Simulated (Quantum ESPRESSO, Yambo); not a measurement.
# Excitons of BiOCl (P4/nmm): kernels and approximations, part 2 of 2

Aim: the absorption spectrum of BiOCl (P4/nmm) with electron-hole interaction, and what each part of the kernel does.

Quantum ESPRESSO 7.5 and Yambo 5.3.0; PBEsol and many-body steps on it, plane waves. Known limits of the many-body steps: not at the basis limit; coarse k mesh; bindings not settled in the k mesh.

So far. Step 9 (Finite momentum (q 3)): The lowest state lies at 2.922 eV. Step 12 (Empty states on the mesh, 6×6×4 mesh, 110 bands): On this mesh the gap is 2.297 eV.

### Step 13. Conversion and set-up

This step: Yambo 5.3.0; conversion and set-up on PBEsol with spin-orbit coupling, plane waves, norm-conserving pseudopotentials.

Started as:

```sh
$ (cd o/x.save; p2y > p2y.log; mv SAVE ../..); yambo > setup.log
```

### Step 14. k mesh (6×6×4)

This step: Bethe-Salpeter equation on PBEsol with a scissors shift with spin-orbit coupling, plane waves, norm-conserving pseudopotentials.

The input, bse11.in:

```
optics
bss
bse
em1s
dipoles
rim_cut
RandQpts= 1000000
RandGvec= 1 RL
Chimod= "HARTREE"
BSKmod= "SEX"
BSEmod= "resonant"
BSSmod= "d"
BSENGexx= 30 Ry
BSENGBlk= 4 Ry
% BSEQptR
 1 | 1 |
%
% BSEBands
 61 | 76 |
%
% BEnRange
 0 | 6 | eV
%
% BDmRange
 0.1 | 0.1 | eV
%
BEnSteps= 121
% BLongDir
 1 | 0 | 0 |
%
% BndsRnXs
 1 | 110 |
%
NGsBlkXs= 4 Ry
% LongDrXs
 1 | 1 | 1 |
%
% KfnQP_E
 0.882 | 1.0 | 1.0 |
%
WRbsWF
```

Started as:

```sh
$ OMP_NUM_THREADS=1 mpirun -n 16 yambo -F bse11.in -J bse11 -C bse11 > bse11.log
```

This step gave:

```
transitions in the window                                      : 6912
direct gap of the transition levels                            : 3.491 eV
lowest state                                                   : 3.260 eV
first strong exciton (over a fiftieth of the strongest listed) : 3.323 eV
binding of the lowest state below the direct gap               : 0.2315 eV
Coulomb term of one mesh cell                                  : 0.2532 eV
```

The binding is 0.91 times the screened Coulomb term of one mesh cell (0.25 eV), so it is not shown settled.

The lowest state lies at 3.260 eV, 0.231 eV under the direct gap.

The ε₂ has structure finer than the step of the table below, so its rows give means over 0.2 eV, whole bins alone (the curve runs from 0 to 6 eV). Peaks (eV: height): BSE 3.75: 17.6, 4.40: 12.8; no electron-hole interaction 4.60: 13.0, 5.40: 11.6.

Field along x; broadening 0.1 eV; transition window only. Limits: finite bands, cutoff and mesh; exciton not shown settled in the k mesh. Table of ε₂ by photon energy; means over each step:

```
photon energy (eV)     BSE  no electron-hole interaction
               0.2  0.0421                        0.0297
               0.4  0.0468                        0.0325
               0.6  0.0523                        0.0356
               0.8  0.0589                        0.0392
               1.0  0.0669                        0.0435
               1.2  0.0767                        0.0484
               1.4  0.0888                        0.0543
               1.6   0.104                        0.0614
               1.8   0.124                        0.0700
               2.0   0.151                        0.0806
               2.2   0.187                        0.0939
               2.4   0.239                         0.111
               2.6   0.320                         0.133
               2.8   0.454                         0.164
               3.0   0.719                         0.207
               3.2    1.48                         0.272
               3.4    3.47                         0.387
               3.6    10.0                         0.615
               3.8    16.7                          1.02
               4.0    12.2                          2.44
               4.2    10.2                          7.05
               4.4    11.8                          11.9
               4.6    8.64                          12.3
               4.8    7.81                          10.1
               5.0    6.10                          9.67
               5.2    4.14                          10.7
               5.4    2.46                          11.3
               5.6    1.52                          9.02
               5.8   0.912                          5.35
```

The window of bands is narrower than in the first exciton run, so this row is not like for like with it.

### Step 15. The runs together

```
                                   run   mesh  transitions  broadening (eV)  direct gap (eV)  lowest state (eV)  binding (eV)  mesh cell's term (eV)  tallest peak (eV)  height
                              excitons  4×4×2         4608              0.1            3.491              3.132         0.360                  0.405               3.65    18.3
                         field along z  4×4×2         4608              0.1            3.491                  -             -                      -               4.20    8.92
                   beyond Tamm-Dancoff  4×4×2         1536              0.1            3.491              3.134         0.358                  0.405               3.65    16.9
                 finite momentum (q 2)  4×4×2         2048              0.1                -              3.462             -                      -               4.90    3.34
                 finite momentum (q 3)  4×4×2         2048              0.1                -              2.922             -                      -               4.75    7.85
RPA with local fields (no direct term)  4×4×2         4608              0.1            3.491                  -             -                      -               4.65    14.2
                        k mesh (6×6×4)  6×6×4         6912              0.1            3.491              3.260         0.231                  0.253               3.75    17.6
```

### Step 16. Summary of results

```json
{
  "excitons": "lowest state 3.132 eV (not settled in the k mesh)",
  "field along z": "tallest peak 4.2 eV",
  "beyond Tamm-Dancoff": "lowest state 3.134 eV (not settled in the k mesh)",
  "finite momentum (q 2)": "lowest state 3.462 eV (not settled in the k mesh)",
  "finite momentum (q 3)": "lowest state 2.922 eV (not settled in the k mesh)",
  "RPA with local fields (no direct term)": "tallest peak 4.7 eV",
  "k mesh (6×6×4)": "lowest state 3.260 eV (not settled in the k mesh)"
}
```

On the 4×4×2 mesh the lowest exciton lies at 3.132 eV, 0.360 eV below the direct gap; one cell of the mesh carries a screened Coulomb term of 0.41 eV by a cubic estimate, rough for this lattice, so this binding is not shown settled. That state is dark or weak; the first strong one lies at 3.187 eV. Bindings below are those of the lowest state. Field along z, against «excitons (4×4×2)»: the tallest peak goes from 3.65 eV to 4.20 eV (keys changed: BSSmod, BLongDir and BSHayTrs). Beyond Tamm-Dancoff, against «excitons (4×4×2)»: the lowest state stays within 0.01 eV (keys changed: BSEBands, BSEmod, BEnSteps, BEnRange and the band window). Finite momentum (q 2), against «excitons (4×4×2)»: the lowest state moves by +0.330 eV (keys changed: BSEBands, BSEQptR, BEnSteps, BEnRange and the band window). Finite momentum (q 3), against «excitons (4×4×2)»: the lowest state moves by −0.210 eV (keys changed: BSEBands, BSEQptR, BEnSteps, BEnRange and the band window). RPA with local fields (no direct term), against «excitons (4×4×2)»: the tallest peak goes from 3.65 eV to 4.65 eV (keys changed: BSKmod, BSSmod and BSHayTrs). k mesh (6×6×4), against «excitons (4×4×2)»: the lowest state moves by +0.128 eV (keys changed: BndsRnXs, NGsBlkXs, BSEBands, BSENGBlk, BEnSteps, BEnRange, the mesh and the band window). A rigid shift treats all transitions alike. In the G0W0 table the openings from the upper filled bands to the empty bands at the same k run from +0.80 to +1.59 eV (median +1.38), where the shift is +0.88 eV, so peaks stand off by such differences. Lines within a few meV of each other can be one level split by numerical noise, or distinct levels. Screening is static and electronic alone, and only transitions inside the band window count. The 4×4×2 mesh is coarse for this cell, which bears on the long-range parts of exchange and screening.

[Paths, hosts, dates, memory and timing lines, banners, echoed tables and standing remarks are left out of the program output.]

[Logs are printed without paths, hosts, clocks, repeated set-up lines and the standing remarks that a program may print on its own settings, such as how far it seeks lower states.]

[Runs of the session that timed out or met a known fault of the program may be left out.]

[Hosts, paths, dates, database ids (printed as entryN), source tags and the programs' standing remarks are cut or masked in the printed files.]
